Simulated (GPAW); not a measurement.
Records of electronic-structure calculations.

**V K ELNES/XANES of VAg3O4 (I-42m) from DFT**

It takes space group I-42m (No. 121, tetragonal). Conventional cell: a = 4.979 Å, b = 4.979 Å, c = 9.727 Å, α = 90.00°, β = 90.00°, γ = 90.00°. Ag has 4 O at 2.31 Å nearest. Nearest to Ag lie 4 O at 2.33 Å. Nearest to V lie 4 O at 1.71 Å. Nearest to O lie 1 V at 1.71 Å and 3 Ag at 2.31 to 2.33 Å. Farther neighbours and most contacts between anions are not listed.

- method: X-ray absorption from dipole matrix elements to empty bands, plane-wave PAW LDA+U (and 1 further level or step)
- program: GPAW 26.7.0
- settings of one run: Hubbard u V: 4 eV, absorber element V, edge K, core hole FCH, cutoff 500 eV, 3×3×2 k-mesh, smearing width 0.02 eV, collinear spin, charge keyword 0 e, hole distance 4.979 Å, k mesh spectrum 3×3×2, empty bands 156, core width tabulated 1.01 eV, starting moments on V, summing to 0 μB
- cost: 9 runs, 16 min in all on 4 MPI ranks of Intel Xeon Platinum 8488C (Sapphire Rapids), shared host (the runs of this entry)
- notes: The holes are only 5.0 Å apart, so the shape is probably not converged with cell size; no larger cell was run here. The mesh is coarse (0.42 Å⁻¹ between points), so small maxima may be mesh ripples. The structure is a published determination, not relaxed.
- absorber and edge: V K, atom 7 of the ground-state input (counted from 1)
- surroundings: 4 O at 1.71 Å (tetrahedral, site symmetry -42m)
- highest intensity below 24 eV: 2.1 eV above the zero, height 3.39
- photon energy of the zero (spin-polarised hole, raw): 5447.7 eV (LDA puts this hole about 14 eV below PBE, itself good to a few eV)

From V × 0.97 to V × 1.06 the nearest distance grows by 0.051 Å and the zero moves by +0.34 eV. Above their own zero, the maxima move from 2.2 to 1.9 eV, from 14.8 to 14.0 eV and from 26.7 to 24.8 eV. The one highest in energy moves most, in the direction that the rule ΔE·R² ≈ constant for scattering resonances gives. The V K edge of atom 7, with 4 O at 1.71 Å (tetrahedral, site symmetry -42m), has its highest intensity of the first 24 eV at 2.1 eV above the zero, near 5450 eV in photon energy (LDA puts this hole about 14 eV below PBE, itself good to a few eV), 3.4 times the mean level of the first 20 eV (Gaussian full width 1.01 eV up to 4 eV, rising linearly to 3.5 eV at 25 eV). At the V K edge of atom 7 polarisation matters most near 13.7 eV, where the curves differ by 0.7 on this scale.

[Hosts, paths, dates, database ids (printed as entryN), source tags and the programs' standing remarks are cut or masked in the printed files.]

[Lists of maxima count a maximum above −3 eV only where it reaches 4 % of the highest in the window and stands out from its surroundings by 2 % of it (1.5 % where it reaches 55 %); shoulders and weaker maxima are passed over, and of the rest the first, up to two pre-edge ones and the few strongest are named.]
